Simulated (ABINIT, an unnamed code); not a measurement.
# PbSe (Clausthalite): G0W0 with ABINIT, start to end, part 3 of 3

Aim: the G0W0 gap of PbSe (Clausthalite) on LDA, step by step.

ABINIT 10.8.3; LDA and many-body steps on it, plane waves. Known limits of the many-body steps: not at the basis limit; model gap, bands may invert with spin-orbit coupling; screening runs away on this mesh; no spin-orbit coupling; coarse k mesh.

So far. Step 3 (Bands along the symmetry lines): The gap is 0.189 eV, as in the run before at this level. Step 4 (Empty states on the mesh, 4×4×4 mesh, 55 bands): On this mesh the gap is 0.189 eV.

## 5. Screening, 4×4×4 mesh, 51 bands, screening to 98 eV

The RPA dielectric matrix is built and inverted for each q.

This step: RPA screening on LDA, plane waves, norm-conserving pseudopotentials.

run.abi reads:

```
acell 3*1.0 Angstrom
rprim 
  -0.000000000000 3.060650000000 3.060650000000
  3.060650000000 -0.000000000000 3.060650000000
  3.060650000000 3.060650000000 -0.000000000000
ntypat 2
znucl 82 34
natom 2
typat 1 2
xred 
  0.000000000000 0.000000000000 0.000000000000
  0.500000000000 0.500000000000 0.500000000000
pp_dirpath "pseudos"
pseudos "Pb.upf, Se.upf"
ecut 48
ngkpt 4 4 4
nshiftk 1
shiftk 0 0 0
kptopt 1
chksymbreak 0
istwfk *1
occopt 1
irdwfk 1
optdriver 3
nband 51
ecuteps 3.6
inclvkb 2
awtr 1
symchi 1
indata_prefix "in"
outdata_prefix "out"
tmpdata_prefix "tmp"
```

On the command line:

```
OMP_NUM_THREADS=1 mpirun -n 4 abinit run.abi > log
```

Numbers of over 12 decimals in the logs are rounded to 6 here.

The program printed:

```text
.Version 10.8.3 of ABINIT. v10.8.2 released Aug 2026.

 Symmetries : space group Fm -3 m (#225); Bravais cF (face-center cubic)
[... echo of the input left out ...]
== DATASET  1 ==================================================================
-   mpi_nproc: 4, omp_nthreads: 1 (-1 if OMP is not activated)

--- !DatasetInfo
iteration_state: {dtset: 1, }
dimensions: {natom: 2, nkpt: 8, mband: 51, nsppol: 1, nspinor: 1, nspden: 1, mpw: 6183, }
cutoff_energies: {ecut:  48.0, pawecutdg:  -1.0, }
electrons: {nelect:   4.60000000E+01, charge:   0.00000000E+00, occopt:   1.00000000E+00, tsmear:   1.00000000E-02, }

 SCREENING: Calculation of the susceptibility and dielectric matrices

 Based on a program developped by R.W. Godby, V. Olevano, G. Onida, and L. Reining.
 Incorporated in ABINIT by V. Olevano, G.-M. Rignanese, and M. Torrent.
.Using double precision arithmetic ; gwpc =  8

[... cell and pseudopotentials left out ...]
--------------------------------------------------------------------------------

 ==== K-mesh for the wavefunctions ====
 Number of points in the irreducible wedge :     8
[... list of points left out ...]
 Together with 48 symmetry operations and time-reversal symmetry
 yields    64 points in the full Brillouin Zone.

 ==== Q-mesh for the screening function ====
 Number of points in the irreducible wedge :     8
[... list of points left out ...]
 Together with 48 symmetry operations and time-reversal symmetry
 yields    64 points in the full Brillouin Zone.

 setmesh: FFT mesh size selected  =    36x   36x   36
          total number of points  =        46656

 vcoul_init : cutoff-mode = AUXILIARY_FUNCTION
 q-points for optical limit:   1
     1)      0.000010    0.000020    0.000030

- screening: taking advantage of time-reversal symmetry
- Maximum band index for partially occupied states nbvw = 23
- Remaining bands to be divided among processors   nbcw = 28
- Number of bands treated by each node ~7

 Number of electrons calculated from density =   46.0000; Expected =   46.0000
 average of density, n =  0.118875
 r_s =    1.2617
 omega_plasma =   33.2584 [eV]

 calculating chi0 at frequencies [eV] :
  1    0.000000E+00    0.000000E+00
  2    0.000000E+00    3.325835E+01

--------------------------------------------------------------------------------
  q-point number  1        q = ( 0.000000, 0.000000, 0.000000) [r.l.u.]
--------------------------------------------------------------------------------
[... chi0 elements left out ...]
 For q-point:  0.000010 0.000020 0.000030
  dielectric constant = 326.2182
  dielectric constant without local fields = 374.2617

  Average fulfillment of the sum rule on Im[epsilon] for q-point    1 :     24.95  [%]
[... wings left out ...]
  q-point number  2        q = ( 0.250000, 0.000000, 0.000000) [r.l.u.]
--------------------------------------------------------------------------------
[... chi0 elements left out ...]
  Average fulfillment of the sum rule on Im[epsilon] for q-point    2 :     37.49  [%]

 [... 6 further q-points ...]
```

This step gave:

| Quantity | Value |
| --- | --- |
| ε∞ with local fields, on this mesh, along the program's q direction | 326.2 |
| the same without local fields | 374.3 |
| plasma frequency | 33.26 eV |
| plane waves in the screening matrix | 137 |

Local fields lower ε∞ by 13 %. The value itself is an artefact of the mesh, where one narrow direct gap carries too much weight.

## 6. Self-energy, 4×4×4 mesh, 51 bands, screening to 98 eV

The self-energy is evaluated for the states that the input lists, and the levels follow from it, in one-shot runs by the linearised quasiparticle equation.

This step: G0W0 on LDA, plane waves, norm-conserving pseudopotentials.

run.abi: that of step 5 with these lines changed.

```diff
@@ -23,8 +23,17 @@
 irdwfk 1
-optdriver 3
+optdriver 4
 nband 51
+gwcalctyp 0
+ecutsigx 48
+symsigma 1
+nkptgw 2
+kptgw 
+  0.5000000000 0.0000000000 0.0000000000
+  0.0000000000 0.0000000000 0.0000000000
+bdgw 
+  21 26
+  21 26
 ecuteps 3.6
-inclvkb 2
-awtr 1
-symchi 1
+irdscr 1
+ppmodel 1
 indata_prefix "in"
```

The program printed:

```text
.Version 10.8.3 of ABINIT. v10.8.2 released Aug 2026.

 Symmetries : space group Fm -3 m (#225); Bravais cF (face-center cubic)
[... echo of the input left out ...]
== DATASET  1 ==================================================================
-   mpi_nproc: 4, omp_nthreads: 1 (-1 if OMP is not activated)

--- !DatasetInfo
iteration_state: {dtset: 1, }
dimensions: {natom: 2, nkpt: 8, mband: 51, nsppol: 1, nspinor: 1, nspden: 1, mpw: 6183, }
cutoff_energies: {ecut:  48.0, pawecutdg:  -1.0, }
electrons: {nelect:   4.60000000E+01, charge:   0.00000000E+00, occopt:   1.00000000E+00, tsmear:   1.00000000E-02, }

 SIGMA: Calculation of the GW corrections

 Based on a program developped by R.W. Godby, V. Olevano, G. Onida, and L. Reining.
 Incorporated in ABINIT by V. Olevano, G.-M. Rignanese, and M. Torrent.
.Using double precision arithmetic ; gwpc =  8

[... cell and pseudopotentials left out ...]
--------------------------------------------------------------------------------

 ==== K-mesh for the wavefunctions ====
 Number of points in the irreducible wedge :     8
[... list of points left out ...]
 Together with 48 symmetry operations and time-reversal symmetry
 yields    64 points in the full Brillouin Zone.

 ==== Q-mesh for screening function ====
 Number of points in the irreducible wedge :     8
[... list of points left out ...]
 Together with 48 symmetry operations and time-reversal symmetry
 yields    64 points in the full Brillouin Zone.

 vcoul_init : cutoff-mode = AUXILIARY_FUNCTION
 q-points for optical limit:   1
     1)      0.000010    0.000020    0.000030
 setmesh: FFT mesh size selected  =    54x   54x   54
          total number of points  =       157464

 Number of electrons calculated from density =   46.0000; Expected =   46.0000
 average of density, n =  0.118875
 r_s =    1.2617
 omega_plasma =   33.2584 [eV]

 === KS Band Gaps ===
  >>>> For spin  1
   Minimum direct gap =   0.1890 [eV], located at k-point      :   0.5000  0.0000  0.0000
   Fundamental gap    =   0.1890 [eV], Top of valence bands at :   0.5000  0.0000  0.0000
                                       Bottom of conduction at :   0.5000  0.0000  0.0000
 SIGMA fundamental parameters:
 PLASMON POLE MODEL  1
 number of plane-waves for SigmaX                 6183
 number of plane-waves for SigmaC and W            137
 number of plane-waves for wavefunctions          6183
 number of bands                                    51
 number of independent spin polarizations            1
 number of spinorial components                      1
 number of k-points in IBZ                           8
 number of q-points in IBZ                           8
 number of symmetry operations                      48
 number of k-points in BZ                           64
 number of q-points in BZ                           64
 number of frequencies for dSigma/dE                 9
 frequency step for dSigma/dE [eV]                0.25
 number of omega for Sigma on real axis              0
 max omega for Sigma on real axis  [eV]           0.00
 zcut for avoiding poles [eV]                     0.10

 EPSILON^-1 parameters (SCR file):
 dimension of the eps^-1 matrix on file            137
 dimension of the eps^-1 matrix used               137
 number of plane-waves for wavefunctions          6183
 number of bands                                    51
 number of q-points in IBZ                           8
 number of frequencies                               2
 number of real frequencies                          1
 number of imag frequencies                          1

 matrix elements of self-energy operator (all in [eV])

 Perturbative Calculation

--- !SelfEnergy_ee
iteration_state: {dtset: 1, }
kpoint     : [   0.500,    0.000,    0.000, ]
spin       : 1
KS_gap     :    0.189
QP_gap     :    0.064
Delta_QP_KS:   -0.125
data: !SigmaeeData |
     Band     E0 <VxcDFT>   SigX SigC(E0)      Z dSigC/dE  Sig(E)    E-E0       E
       21   5.376 -14.269 -16.249   2.577   0.785  -0.273 -13.800   0.469   5.845
       22   5.376 -14.269 -16.249   2.577   0.785  -0.273 -13.800   0.469   5.845
       23   6.785 -14.823 -15.479   1.597   0.799  -0.252 -14.071   0.752   7.537
       24   6.974 -10.941  -7.342  -2.827   0.812  -0.231 -10.313   0.627   7.601
       25   8.423 -11.305  -7.392  -2.963   0.811  -0.233 -10.534   0.771   9.194
       26   8.423 -11.305  -7.392  -2.963   0.811  -0.233 -10.534   0.771   9.194

--- !SelfEnergy_ee
iteration_state: {dtset: 1, }
kpoint     : [   0.000,    0.000,    0.000, ]
spin       : 1
KS_gap     :    6.457
QP_gap     :    7.080
Delta_QP_KS:    0.624
data: !SigmaeeData |
     Band     E0 <VxcDFT>   SigX SigC(E0)      Z dSigC/dE  Sig(E)    E-E0       E
       21   4.950 -13.794 -15.926   2.712   0.782  -0.278 -13.340   0.454   5.403
       22   4.950 -13.794 -15.926   2.712   0.782  -0.278 -13.340   0.454   5.403
       23   4.950 -13.794 -15.926   2.712   0.782  -0.278 -13.340   0.454   5.403
       24  11.406 -12.562  -7.309  -3.894   0.793  -0.261 -11.484   1.077  12.484
       25  11.406 -12.562  -7.309  -3.894   0.793  -0.261 -11.484   1.077  12.484
       26  11.406 -12.562  -7.309  -3.894   0.793  -0.261 -11.484   1.077  12.484

== END DATASET(S) ==============================================================
================================================================================

 -outvars: echo values of variables after computation  --------
           etotal      0.0000000000E+00
            nband          51
             nkpt           8
          spgroup         225
 [... the other variables as echoed above ...]

 Calculation completed.
```

Numbers from this step:

```yaml
g0w0_gap_on_the_points_computed: 0.06400 eV
starting_gap_on_the_mesh: 0.1888 eV
k_of_the_valence_top: 0.5, 0, 0
k_of_the_conduction_bottom: 0.5, 0, 0
z_at_the_valence_top: 0.799
z_at_the_conduction_bottom: 0.812
least_direct_g0w0_gap_on_the_computed_points: 0.06400 eV
```

The gap on the mesh goes from 0.19 eV to 0.06 eV, a correction of −0.12 eV.

Limits: finite bands, cutoff and mesh; model gap, bands may invert with spin-orbit coupling; no spin-orbit coupling; coarse k mesh. v1 is the top filled band, c1 the lowest empty one. Levels before and after the correction, in eV, zero at the valence-band top of each column:

|  | conduction bottom | valence top |
| --- | --- | --- |
| Kohn-Sham | 0.19 | 0.00 |
| G0W0 | 0.06 | 0.00 |

|  | level | energy (eV) |
| --- | --- | --- |
| Kohn-Sham | (0.5 0 0) v3-v2 | -1.409 |
| Kohn-Sham | (0.5 0 0) v1 | 0.000 |
| Kohn-Sham | (0.5 0 0) c1 | 0.189 |
| Kohn-Sham | (0.5 0 0) c2-c3 | 1.638 |
| G0W0 | (0.5 0 0) v3-v2 | -1.692 |
| G0W0 | (0.5 0 0) v1 | 0.000 |
| G0W0 | (0.5 0 0) c1 | 0.064 |
| G0W0 | (0.5 0 0) c2-c3 | 1.657 |

## 8. Outcome

| Quantity | Value |
| --- | --- |
| LDA gap | 0.19 eV, direct |
| G0W0 gap on the mesh | 0.06 eV |
| GW settings | 4×4×4 mesh, 51 bands, screening to 98 eV, Godby-Needs plasmon pole |
| known limits | not at the basis limit; model gap, bands may invert with spin-orbit coupling; screening runs away on this mesh; no spin-orbit coupling; coarse k mesh |

What this shows: G0W0 moves the gap on the mesh from 0.19 eV to 0.06 eV (−0.12 eV), with Z of 0.80 and 0.81 at the edges. Local fields lower the RPA ε∞ on this mesh from 374.26 to 326.22. Only 2 of the mesh's irreducible points were corrected, so a valley elsewhere could overtake. The dearest step here is «bands along the symmetry lines». Bands and cutoff are finite, so the gap is not at the basis limit. The miss can reach some tenths of an eV and take either sign; the mesh is an error of its own. In the G0W0 run levels were corrected at 2 k points alone, so a gap called «on the mesh» is the least over those, and an edge elsewhere would be missed. The 4×4×4 mesh is coarse for this cell, which bears on the long-range parts of exchange and screening. Where an edge is built on 6p states of lead, bismuth or thallium, scalar-relativistic gaps usually stand too wide, by a few tenths to over one eV. With atoms this heavy and so narrow a gap, spin-orbit coupling can invert the bands. These scalar-relativistic gaps are then model values, not to be set against experiment, and a spin-orbit change taken from DFT can't simply be added. On this mesh the RPA ε∞ passes 90, more than nearly any semiconductor shows; a coarse mesh does this where one point with a narrow direct gap carries much weight. The screening is then too strong, and the G0W0 gap should not be taken as the material's.

[Paths, hosts, dates, memory and timing lines, banners, echoed tables and standing remarks are left out of the program output.]

[Logs are printed without paths, hosts, clocks, repeated set-up lines and the standing remarks that a program may print on its own settings, such as how far it seeks lower states.]

[Runs of the session that timed out or met a known fault of the program may be left out.]

[Hosts, paths, dates, database ids (printed as entryN), source tags and the programs' standing remarks are cut or masked in the printed files.]

[G0W0 gaps are taken among the corrected bands and points alone; a level outside them can change the order at an edge.]

[Where the unnamed code stands beside ABINIT at settings called matched, ABINIT's density can come from a denser mesh and the files from another edition; pairs whose starting gaps differed by over 0.03 eV were left out, so agreement reads better than it is.]
